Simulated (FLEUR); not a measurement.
**VO2: parallel and opposed starts**

Aim: find out whether VO2 carries moments, and which collinear order costs least.

Main program and level: FLEUR MaX-R8.1; PBE with U = 4.1 eV, J = 0.9 eV on V d; all-electron FLAPW, Dirac cores, scalar-relativistic bands.

The database entry behind the starting cell differs from later determinations by our own check (a about 0.6 % short), so it need not match the best structure at ambient conditions.

## (1) The starting structure

The structure is tetragonal, space group P4_2/mnm (No. 136). Conventional cell: a = 4.530 Å, b = 4.530 Å, c = 2.869 Å, α = 90.00°, β = 90.00°, γ = 90.00°. Nearest to V lie 6 O at 1.90 to 1.95 Å. Nearest to O lie 3 V at 1.90 to 1.95 Å. Farther neighbours and most contacts between anions are not listed.

Coordinates:

```
V O
1.0
     4.53000    0.00000    0.00000
     0.00000    4.53000    0.00000
     0.00000    0.00000    2.86900
V O
2 4
Direct
  0.00000 0.00000 0.00000
  0.50000 0.50000 0.50000
  0.30500 0.30500 0.00000
  0.19500 0.80500 0.50000
  0.69500 0.69500 0.00000
  0.80500 0.19500 0.50000
```

## (2) Order 1, typed as ferro ++

The parallel start comes first: it shows whether parallel moments hold. A Hubbard U acts on the open shell, since semilocal functionals spread its electrons too much.

inpgen writes inp.xml from crystal.txt; cutoffs, mixing, functional, smearing and local orbitals are then set in the file. The k list default-1 (kpts.xml, not shown) is a Γ-centred 8×8×8 mesh; where the ranks do not divide the number of points, some are split in two of half the weight.

File inp.xml:

```
<?xml version="1.0" encoding="UTF-8" standalone="no"?>
<fleurInput fleurInputVersion="0.39">
   <comment>
      VO2
   </comment>
   <calculationSetup>
      <cutoffs Kmax="4.4" Gmax="13.2" GmaxXC="13.2" numbands="0"/>
      <scfLoop itmax="130" minDistance="0.0001" maxIterBroyd="15" imix="Anderson" alpha="0.05" precondParam="0.0" spinf="2.0" sdNocoIR="T"/>
      <coreElectrons ctail="T" frcor="F" kcrel="0" coretail_lmax="0"/>
      <xcFunctional name="pbe" relativisticCorrections="F"/>
      <magnetism jspins="2"/>
      <soc l_soc="F" theta="0.0" phi="0.0" spav="F"/>
      <expertModes spex="0" secvar="F"/>
      <geometryOptimization l_f="F" forcealpha="1.0" forcemix="BFGS" epsdisp="0.00001" epsforce="0.00001"/>
      <ldaU l_linMix="F" mixParam="0.05" spinf="1.0"/>
   </calculationSetup>
   <cell>
      <bzIntegration valenceElectrons="50.0" mode="hist" fermiSmearingEnergy="0.00183747">
         <kPointListSelection listName="default-1"/>
         <xi:include xmlns:xi="http://www.w3.org/2001/XInclude" href="kpts.xml"> </xi:include>
      </bzIntegration>
      <xi:include xmlns:xi="http://www.w3.org/2001/XInclude" href="sym.xml"> </xi:include>
      <bulkLattice scale="1.0">
         <bravaisMatrix>
            <row-1>    8.5604593444379997     0.0000000000000000     0.0000000000000000</row-1>
            <row-2>    0.0000000000000000     8.5604593444379997     0.0000000000000000</row-2>
            <row-3>    0.0000000000000000     0.0000000000000000     5.4216242514774002</row-3>
         </bravaisMatrix>
      </bulkLattice>
   </cell>
   <atomSpecies>
      <species name="Vanadium (2.001" element="V" atomicNumber="23">
         <mtSphere radius="2.24" gridPoints="741" logIncrement="0.016"/>
         <atomicCutoffs lmax="8" lnonsphr="6"/>
         <electronConfig flipSpins="F">
            <coreConfig>(1s1/2) (2s1/2) (2p1/2) (2p3/2)</coreConfig>
            <valenceConfig>(3s1/2) (3p1/2) (3p3/2) (4s1/2) (3d3/2) (3d5/2)</valenceConfig>
            <stateOccupation state="(3d3/2)" spinUp="0.7005" spinDown="0.4995"/>
            <stateOccupation state="(3d5/2)" spinUp="1.8" spinDown="0.0"/>
         </electronConfig>
         <energyParameters s="4" p="4" d="3" f="4"/>
         <ldaU l="2" U="4.1" J="0.9" l_amf="F"/>
         <lo type="SCLO" l="0" n="3" eDeriv="0"/>
         <lo type="SCLO" l="1" n="3" eDeriv="0"/>
      </species>
      <species name="Oxygen (O)" element="O" atomicNumber="8">
         <mtSphere radius="1.27" gridPoints="421" logIncrement="0.025"/>
         <atomicCutoffs lmax="6" lnonsphr="4"/>
         <electronConfig flipSpins="F">
            <coreConfig>(1s1/2)</coreConfig>
            <valenceConfig>(2s1/2) (2p1/2) (2p3/2)</valenceConfig>
            <stateOccupation state="(2p1/2)" spinUp="0.666667" spinDown="0.666667"/>
            <stateOccupation state="(2p3/2)" spinUp="1.333333" spinDown="1.333333"/>
         </electronConfig>
         <energyParameters s="2" p="2" d="3" f="4"/>
      </species>
   </atomSpecies>
   <atomGroups>
      <atomGroup species="Vanadium (2.001">
         <relPos label="                   1">.0000000000 .0000000000 .0000000000</relPos>
         <relPos label="                   2">1.000/2.000 1.000/2.000 1.000/2.000</relPos>
         <force calculate="T" relaxXYZ="TTT"/>
      </atomGroup>
      <atomGroup species="Oxygen (O)">
         <relPos label="                   3">.3050000000 .3050000000 .0000000000</relPos>
         <relPos label="                   4">.1950000000 -.1950000000 1.000/2.000</relPos>
         <relPos label="                   5">-.3050000000 -.3050000000 .0000000000</relPos>
         <relPos label="                   6">-.1950000000 .1950000000 1.000/2.000</relPos>
         <force calculate="T" relaxXYZ="TTT"/>
      </atomGroup>
   </atomGroups>
   <output dos="F" band="F" slice="F">
      <bandDOS minEnergy="-.5*Htr" maxEnergy="0.5*Htr" sigma="0.015" storeEVData="T"/>
      <plotting iplot="0" polar="F">
         <plot TwoD="T" vec1="  1.0  0.0  0.0" vec2="  0.0  1.0  0.0" vec3="  0.0  0.0  1.0" zero="  0.0  0.0  0.0" file="plot"/>
      </plotting>
      <moessbauerParams electricFieldGradient="F" isomerShift="F" coreHyperfine="F" valenceHyperfine="F"/>
   </output>
</fleurInput>
```

File crystal.txt:

```
VO2
&input film=F cartesian=F /
4.53000000000  0.00000000000  0.00000000000
0.00000000000  4.53000000000  0.00000000000
0.00000000000  0.00000000000  2.86900000000
1.8897261246
1.0 1.0 1.0

6
23 0.00000000000  0.00000000000  0.00000000000 : 2.001
23 0.50000000000  0.50000000000  0.50000000000 : 2.001
8 0.30500000000  0.30500000000  0.00000000000
8 0.19500000000  0.80500000000  0.50000000000
8 0.69500000000  0.69500000000  0.00000000000
8 0.80500000000  0.19500000000  0.50000000000

&kpt div1=8 div2=8 div3=8 gamma=T /
```

Run with:

```bash
OMP_NUM_THREADS=1 inpgen -f crystal.txt > inpgen.log  # inp.xml is then edited as shown
OMP_NUM_THREADS=1 mpirun -n 4 fleur_MPI > fleur.log
```

What it wrote:

```text
Welcome to FLEUR        (www.flapw.de)
      MaX-Release 8.1          (www.max-centre.eu)

 ========== k-point set info ==========
 Selected k-point list: default-1
 k-point list type: mesh
 0 x 0 x 0
 Number of k points: 76

 ------------Calculation Setup---------------------------
 Number of MPI-tasks      :            4
 Number of PE/node        :            4
 Number of OMP-threads    :            1
 k-points in parallel     :            4
 pe's per k-point         :            1
 No of k-point loops      :           19
 Eigenvalue solver        :       lapack
 Number of basis functions:          628
 Approximate size of matrices (H+S) per k-point:         0.006 GB
 --------------------------------------------------------
 no density matrix found ... skipping LDA+U
 Reset of history
 Iteration:     1   Distance:      35.93147848 me/bohr^3
 Iteration:     2   Distance:      32.58436300 me/bohr^3
 Iteration:     3   Distance:      27.17888477 me/bohr^3
 Iteration:     4   Distance:      11.60777037 me/bohr^3
 Iteration:     5   Distance:      13.47591907 me/bohr^3
 Iteration:     6   Distance:       9.64726879 me/bohr^3
 Iteration:     7   Distance:       2.92384455 me/bohr^3
 Iteration:     8   Distance:       2.98389271 me/bohr^3
 Iteration:     9   Distance:       2.60139552 me/bohr^3
 Iteration:    10   Distance:       2.56600614 me/bohr^3
[... 57 iterations left out ...]
 Iteration:    68   Distance:       0.00668653 me/bohr^3
 Iteration:    69   Distance:       0.00521816 me/bohr^3
 Iteration:    70   Distance:       0.00443955 me/bohr^3
 Iteration:    71   Distance:       0.00159100 me/bohr^3
 Iteration:    72   Distance:       0.00048152 me/bohr^3
 Iteration:    73   Distance:       0.00043286 me/bohr^3
 Iteration:    74   Distance:       0.00045541 me/bohr^3
 Iteration:    75   Distance:       0.00026261 me/bohr^3
 Iteration:    76   Distance:       0.00011059 me/bohr^3
 Iteration:    77   Distance:       0.00005998 me/bohr^3

 ********************************************************************
 Run finished successfully
 Stop message:
   all done
 ********************************************************************

--- out.xml (last complete iteration) ---
<iteration numberForCurrentRun="   77" overallNumber="   77">
         [... left out ...]
         <bandgap value="0.0001981080" units="eV"/>
         <sumValenceSingleParticleEnergies value="-21.8713585805" units="Htr"/>
         <FermiEnergy value="0.2953101213" units="Htr"/>
         <valenceDensity>
            <mtCharges spin="1">
               <mtCharge atomType="1" total="6.2346769" s="1.1225569" p="3.1638700" d="1.8627119" f="0.0628678"/>
               <mtCharge atomType="2" total="1.9645520" s="0.6255850" p="1.3358271" d="0.0027597" f="0.0003238"/>
            </mtCharges>
            <mtCharges spin="2">
               <mtCharge atomType="1" total="5.1132812" s="1.1128635" p="3.1565088" d="0.7563254" f="0.0634407"/>
               <mtCharge atomType="2" total="2.0450536" s="0.6284649" p="1.4149873" d="0.0013436" f="0.0002164"/>
            </mtCharges>
            <spinDependentCharge spin="1" total="26.0000000" interstitial="5.6724381" mtSpheres="20.3275619"/>
            <spinDependentCharge spin="2" total="24.0000000" interstitial="5.5932233" mtSpheres="18.4067767"/>
            <totalCharge value="50.0000000000"/>
         </valenceDensity>
         [... left out ...]
         <allElectronCharges>
            <spinDependentCharge spin="1" total="40.0000000" interstitial="5.6724489" mtSpheres="34.3275511"/>
            <spinDependentCharge spin="2" total="38.0000000" interstitial="5.5932341" mtSpheres="32.4067659"/>
            <totalCharge value="77.9999999947"/>
         </allElectronCharges>
         <magneticMomentsInMTSpheres units="muBohr">
            <globalMagMoment atomType="1" vec="0.00000   0.00000   1.12140"/>
            <localMagMoment atomType="1" vec="0.00000   0.00000   1.12140"/>
            <globalMagMoment atomType="2" vec="0.00000   0.00000  -0.08050"/>
            <localMagMoment atomType="2" vec="0.00000   0.00000  -0.08050"/>
         </magneticMomentsInMTSpheres>
         <moessbauerParams unitsHFF="kG" unitsIS="e/bohr^3" unitsEFG="Htr/bohr^2">
         </moessbauerParams>
         <totalEnergy value="    -2199.5759094421" units="Htr">
            <sumOfEigenvalues value="    -1258.7200923171">
               <coreElectrons value="-1236.8487337367"/>
               <valenceElectrons value="-21.8713585805"/>
            </sumOfEigenvalues>
            <densityCoulombPotentialIntegral value="-3315.9604402344"/>
            <densityEffectivePotentialIntegral value="-3477.5718088210"/>
            <chargeDenXCDenIntegral value="-124.9287707441"/>
            <FockExchangeEnergyValence value="0.0000000000"/>
            <FockExchangeEnergyCore value="0.0000000000"/>
            <atomTypeDependentContributions atomType="1">
               <electronNucleiInteractionDifferentMTs value="2249.6163798609"/>
               <MadelungTerm value="-21.1132836908"/>
            </atomTypeDependentContributions>
            <atomTypeDependentContributions atomType="2">
               <electronNucleiInteractionDifferentMTs value="339.4695539528"/>
               <MadelungTerm value="-25.4264447081"/>
            </atomTypeDependentContributions>
            <dftUCorrection value="-0.1070271279"/>
            <tkbTimesEntropy value="0.0011520656"/>
            <freeEnergy value="-2199.5770615077"/>
            <extrapolationTo0K value="-2199.5764854749"/>
         </totalEnergy>
         <ldaUDensityMatrix>
            <densityMatrixFor spin="1" atomType="1" uIndex="1" l="2" U="4.10000000" J="0.90000000">
               (+0.43788,+0.00000) (+0.00000,+0.00000) (+0.00000,+0.05210) (+0.00000,+0.00000) (+0.08199,+0.00000)
               (+0.00000,+0.00000) (+0.31132,+0.00000) (+0.00000,+0.00000) (+0.00000,-0.01323) (+0.00000,+0.00000)
               (+0.00000,-0.05210) (+0.00000,+0.00000) (+0.36432,+0.00000) (+0.00000,+0.00000) (+0.00000,+0.05210)
               (+0.00000,+0.00000) (+0.00000,+0.01323) (+0.00000,+0.00000) (+0.31132,+0.00000) (+0.00000,+0.00000)
               (+0.08199,+0.00000) (+0.00000,+0.00000) (+0.00000,-0.05210) (+0.00000,+0.00000) (+0.43788,+0.00000)
            </densityMatrixFor>
            <densityMatrixFor spin="2" atomType="1" uIndex="1" l="2" U="4.10000000" J="0.90000000">
               (+0.13055,+0.00000) (+0.00000,+0.00000) (+0.00000,-0.05538) (+0.00000,+0.00000) (-0.05133,+0.00000)
               (+0.00000,+0.00000) (+0.18443,+0.00000) (+0.00000,+0.00000) (+0.00000,+0.08856) (+0.00000,+0.00000)
               (+0.00000,+0.05538) (+0.00000,+0.00000) (+0.12636,+0.00000) (+0.00000,+0.00000) (+0.00000,-0.05538)
               (+0.00000,+0.00000) (+0.00000,-0.08856) (+0.00000,+0.00000) (+0.18443,+0.00000) (+0.00000,+0.00000)
               (-0.05133,+0.00000) (+0.00000,+0.00000) (+0.00000,+0.05538) (+0.00000,+0.00000) (+0.13055,+0.00000)
            </densityMatrixFor>
         </ldaUDensityMatrix>
         <ldaUDensityMatrixConvergence>
            <distance spin="1" distance="0.000003"/>
            <distance spin="2" distance="0.000001"/>
         </ldaUDensityMatrixConvergence>
         <densityConvergence units="me/bohr^3">
            <chargeDensity spin="1" distance="0.0000362344"/>
            <chargeDensity spin="2" distance="0.0000300834"/>
            <overallChargeDensity distance="0.0000599818"/>
            <spinDensity distance="0.0000289496"/>
         </densityConvergence>
      </iteration>
```

Run time: 6.6 min. Hardware: 4 MPI ranks of Arm Neoverse V1, shared host; peak memory 0.28 GiB; 26 min of CPU time.

Spin moment in the muffin-tin sphere by atom:

| atom | spin moment in the muffin-tin sphere (μB) |
| --- | --- |
| V1 | 1.12 |
| V2 | 1.12 |
| O3 | -0.08 |
| O4 | -0.08 |
| O5 | -0.08 |
| O6 | -0.08 |

Numbers from this step:

| Quantity | Value |
| --- | --- |
| free energy | -59853.5410 eV |
| program's band gap on this mesh (in a metal only a level spacing) | 1.98e-4 eV |
| magnetization | 2 μB |
| final state | ferromagnetic, with opposed induced moments |

After 77 cycles the largest moment stands at 1.12 μB.

(Continued in part 2 of 2.)

[Logs and program files are shortened in this print: banners, set-up blocks, solver, clock and traceback lines can be left out without a mark of their own.]

[Logs are printed without paths, hosts, clocks, repeated set-up lines and the standing remarks that a program may print on its own settings, such as how far it seeks lower states.]

[Hosts, paths, dates, database ids (printed as entryN), source tags and the programs' standing remarks are cut or masked in the printed files.]

[Where a cell is said to come from a database of computed structures, the database is the Materials Project.]
